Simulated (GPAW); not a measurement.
# Second-order optical response of InP

How strongly does InP double the frequency of light? The cell comes from an older database entry, whose edges can differ from later determinations, mostly by under a per cent.

Method: DFT, LDA, plane-wave PAW (GPAW data sets), scalar-relativistic, independent-particle second-harmonic generation, in GPAW 26.7.0.

The database entry behind the starting cell differs from later determinations by our own check (0.1 to 0.3 % short, probably kX units), so it need not match the best structure at ambient conditions.

## (1) The structure

The structure is cubic, space group F-43m (No. 216). Conventional cell: a = 5.861 Å, b = 5.861 Å, c = 5.861 Å, α = 90.00°, β = 90.00°, γ = 90.00°. In has 4 P at 2.54 Å nearest. Nearest to P lie 4 In at 2.54 Å. Farther neighbours are not listed.

Structure file:

```
In P
1.0
     0.00000    2.93050    2.93050
     2.93050    0.00000    2.93050
     2.93050    2.93050    0.00000
In P
1 1
Direct
  0.00000 0.00000 0.00000
  0.75000 0.75000 0.75000
```

## (2) Ground state

The self-consistent density comes first; it also tells whether there is a gap, which decides the occupations and the need for a Drude term.

This step: DFT, LDA, plane-wave PAW (GPAW data sets), scalar-relativistic, ground state (GPAW 26.7.0).

Contents of gs.py:

```python
from ase import Atoms
from ase.dft.bandgap import bandgap
from gpaw import GPAW, PW, FermiDirac

atoms = Atoms(['In', 'P'],
              cell=[[0.000000000000, 2.930500000000, 2.930500000000],
                    [2.930500000000, 0.000000000000, 2.930500000000],
                    [2.930500000000, 2.930500000000, 0.000000000000]],
              scaled_positions=[[0.000000000000, 0.000000000000, 0.000000000000],
                                [0.750000000000, 0.750000000000, 0.750000000000]],
              pbc=[True, True, True])
atoms.calc = GPAW(mode=PW(400), xc='LDA', kpts={'size': (7, 7, 7), 'gamma': True},
                  occupations=FermiDirac(0.05), maxiter=150, txt='gs.txt')
print('energy (eV)', atoms.get_potential_energy())
print('Fermi level (eV)', atoms.calc.get_fermi_level())
print('valence electrons', atoms.calc.get_number_of_electrons())
print('gap (eV)', bandgap(atoms.calc, output=None)[0])
print('direct gap (eV)', bandgap(atoms.calc, direct=True, output=None)[0])
atoms.calc.write('gs.gpw')
```

Run with:

```bash
$ OMP_NUM_THREADS=1 python gs.py
```

Numbers of over 12 decimals in the logs are rounded to 6 here.

The program printed:

```text
__  _  _
 | _ |_)|_||  |
 |__||  | ||/\| - 26.7.0

Versions:
  Python: 3.12.14
  ASE:    3.29.0
  Numpy:  2.5.5
  Scipy:  1.18.1
  Libxc:  7.0.0

Input parameters:
  mode=PW(ecut=400.0),
  kpts=MonkhorstPack(size=(7, 7, 7), gamma=True),
  maxiter=150,
  occupations=Occupations(name='fermi-dirac', width=0.05, fixmagmom=False),
  xc=XC(name='LDA')

Diagonalizing LCAO Hamiltonian
Converting LCAO to pw mode

[...]
|          1 |        -9.398 |     2.000 |
|          2 |        -9.398 |     2.000 |
[...]
|         11 |         8.608 |     0.000 |
|         12 |         8.608 |     0.000 |

Gap: 0.472 eV
Transition (v -> c):
  (s=0, k=0, n=8, [0.00, 0.00, 0.00]) -> (s=0, k=0, n=9, [0.00, 0.00, 0.00])
No difference between direct/indirect transitions

--- standard output ---
energy (eV) -9.751001
Fermi level (eV) 4.941848
valence electrons 18.0
gap (eV) 0.471787
direct gap (eV) 0.471787
[key lines of the parts left out:]
Converged in 8 steps
Free energy:      -9.751027
dipole moment: (-17.011254, -17.011254, -17.011254)  # |e|*Ang
```

The job ended after 4.7 s (1 thread of Arm Neoverse V1, shared host; peak memory 0.13 GiB).

Read-outs, printed or worked out from the files:

| Quantity | Value |
| --- | --- |
| energy | -9.751 eV |
| Fermi energy | 4.942 eV |
| gap on the k-mesh | 0.4718 eV |
| direct gap on the mesh | 0.4718 eV |
| electrons | 18 |

There is a gap, 0.47 eV on this mesh (points off the mesh can give less).

## (3) Momentum matrix elements

First the matrix elements, on the mesh without point-group folding.

This step: DFT, LDA, plane-wave PAW (GPAW data sets), scalar-relativistic, bands at fixed density, momentum matrix elements (GPAW 26.7.0).

Contents of nlo.py:

```python
from ase.dft.bandgap import bandgap
from gpaw import GPAW, FermiDirac
from gpaw.nlopt.matrixel import make_nlodata

calc = GPAW('gs.gpw').fixed_density(kpts={'size': (10, 10, 10), 'gamma': False}, nbands=25, convergence={'bands': 19},
                                    occupations=FermiDirac(0.001), symmetry={'point_group': False, 'time_reversal': True}, txt='nlo.txt')
print('gap (eV)', bandgap(calc, output=None)[0])
print('direct gap (eV)', bandgap(calc, direct=True, output=None)[0])
print('top band over the Fermi level (eV)', min(calc.get_eigenvalues(kpt=k)[18] for k in range(len(calc.get_ibz_k_points()))) - calc.get_fermi_level())
calc.write('nlo.gpw', mode='all')
make_nlodata('nlo.gpw', ni=0, nf=19).write('mml.npz')
```

Run with:

```bash
$ OMP_NUM_THREADS=1 python nlo.py
```

The program printed:

```text
Diagonalizing LCAO Hamiltonian
Converting LCAO to pw mode
convergence criteria:
- Maximum integral of absolute [eigenst]ate change: 4e-08 eV^2 / valence electron
maximum number of iterations: 150

SCF iterations
|iter     |      energy | eigst |  dens |
|iter:   1||             | +2.31 |       |
|iter:   2||             | +0.55 |       |
|iter:   3||             | -1.23 |       |
|iter:   4||             | -2.89 |       |
|iter:   5||             | -4.41 |       |
|iter:   6||             | -5.81 |       |
|iter:   7||             | -7.21 |       |
[...]
Versions:
  Python: 3.12.14
  ASE:    3.29.0
  Numpy:  2.5.5
  Scipy:  1.18.1
  Libxc:  7.0.0

Input parameters:
  mode=PW(ecut=400.0),
  convergence={'bands': 19},
  gpts=array([20, 20, 20]),
  kpts=MonkhorstPack(size=(10, 10, 10), gamma=False),
  maxiter=150,
  nbands=25,
  occupations=Occupations(name='fermi-dirac', width=0.001, fixmagmom=False),
  parallel={},
  symmetry=Symmetry(point_group=False),
  xc=XC(name='LDA')

--- standard output ---
gap (eV) 0.916600
direct gap (eV) 0.916600
top band over the Fermi level (eV) 11.033956
At least 0.02 GB of memory is required on master.
Calculating momentum matrix elements for spin channel 0.
9.382486s |----------------------------------------| Time: 4.561s
```

Run time: 2.5 min. Hardware: 1 thread; peak memory 0.47 GiB.

This step gave:

| Item | Value |
| --- | --- |
| direct gap on the mesh | 0.9166 eV |

## (4) Second-harmonic generation

The second-order response, which needs sums over three bands.

This step: DFT, LDA, plane-wave PAW (GPAW data sets), scalar-relativistic, independent-particle second-harmonic generation (GPAW 26.7.0).

Contents of shg.py:

```python
import numpy as np
from gpaw.mpi import world
from gpaw.nlopt.basic import NLOData
from gpaw.nlopt.shg import get_shg

nlodata = NLOData.load('mml.npz', comm=world)
w = np.linspace(0.05, 6, 121)
for pol in ['xyz']:
    x = get_shg(nlodata, freqs=w, eta=0.05, pol=pol, eshift=1.0, gauge='lg', out_name=f'shg_{pol}.npy')
    np.savetxt(f'shg_{pol}.txt', np.c_[w, x[1].real * 1e12, x[1].imag * 1e12], fmt='%.5g', header='eV, Re and Im chi(2) in pm/V')
```

Run with:

```bash
$ OMP_NUM_THREADS=1 python shg.py
```

The program printed:

```text

--- standard output ---
Calculating SHG spectrum (in 1 cores).
Calculation in the lg gauge for element xyz.
At least 49.58 MB of memory is required.
43.041468s |----------------------------------------| Time: 21.386s
```

Run time: 22 s. Hardware: 1 thread; peak memory 0.1 GiB.

This step gave:

* largest chi(2) component at low energy: 136.6 pm/V
* largest chi(2) at a resonance: 779.1 pm/V

|χ(2)(−2ω;ω,ω)|, xyz against pump photon energy:

pump photon energy (eV), |χ(2)(−2ω;ω,ω)|, xyz (pm/V) and a bar:
```
     0.25        142 ######
     0.50        165 #######
     0.75        235 ##########
     1.00        273 ############
     1.25        350 ################
     1.50        232 ##########
     1.75        372 #################
     2.00        200 ########
     2.25        315 ##############
     2.50        331 ###############
     2.75        460 #####################
     3.00        653 ##############################
     3.25        285 ############
     3.50        261 ###########
     3.75        161 #######
     4.00        115 ####
     4.25        111 ####
     4.50        236 ##########
     4.75        181 ########
     5.00        105 ####
     5.25         55 ##
     5.50         23 
     5.75         30 
     6.00         55 ##
```

## (5) Shift current

Without inversion, absorption moves charge within the cell, which gives a direct current under uniform light.

This step: DFT, LDA, plane-wave PAW (GPAW data sets), scalar-relativistic, independent-particle shift current (GPAW 26.7.0).

Contents of shift.py:

```python
import numpy as np
from ase.units import Ha
from gpaw.mpi import world
from gpaw.nlopt.basic import NLOData
from gpaw.nlopt.shift import get_shift

nlodata = NLOData.load('mml.npz', comm=world)
w = np.linspace(0.0, 8, 121)
for pol in ['xyz']:
    x = get_shift(nlodata, freqs=w, eta=0.2, pol=pol, eshift=1.0 / Ha, Etol=0.01, out_name=f'shift_{pol}.npy')
    np.savetxt(f'shift_{pol}.txt', np.c_[w, x[1].real * 1e6], fmt='%.5g', header='eV, sigma in uA/V^2')
```

Run with:

```bash
$ OMP_NUM_THREADS=1 python shift.py
```

The program printed:

```text

--- standard output ---
Calculating shift current (in 1 cores).
Calculation for element xyz.
At least 49.58 MB of memory is required.
1.940012s |----------------------------------------| Time: 0.842s
```

Run time: 1.7 s. Hardware: 1 thread; peak memory 0.1 GiB.

This step gave:

```
largest shift conductivity in size : 51.28 uA/V²
```

Shift-current conductivity, xyz against photon energy:

photon energy (eV), shift-current conductivity, xyz (uA/V²) and a bar:
```
      0.0        0.0 
      0.5        0.3 
      1.0        0.7 
      1.5        1.8 #
      2.0        6.1 ####
      2.5        7.9 #####
      3.0       10.8 ######
      3.5       22.8 ##############
      4.0       19.5 ############
      4.5       29.7 ##################
      5.0       50.5 ##############################
      5.5       40.5 ########################
      6.0       32.4 ###################
      6.5       34.6 #####################
      7.0       22.9 ##############
      7.5       16.9 ##########
      8.0       12.7 ########
```

## (6) Summary of results

| Quantity | Value |
| --- | --- |
| largest chi(2) component at low energy (second-harmonic generation, xyz, scissors 1 eV) | 137 pm/V |
| largest shift conductivity in size (shift current, scissors 1 eV) | 51.3 uA/V² |

What this shows: The largest component at low energy is 137 pm/V with a scissors shift of 1 eV; the highest resonance of the components run reaches 779 pm/V on the program's fine grid, a height that hangs on mesh and broadening. Heights and fine structure depend on the k-mesh and the broadening typed. These are independent-particle sums without local fields or excitons; the scissors shift is typed, and χ(2) falls as the gap grows.

[Machine, clock and banner lines and Python warnings are left out of the logs.]

[Logs are printed without paths, hosts, clocks, repeated set-up lines and the standing remarks that a program may print on its own settings, such as how far it seeks lower states.]

[Hosts, paths, dates, database ids (printed as entryN), source tags and the programs' standing remarks are cut or masked in the printed files.]
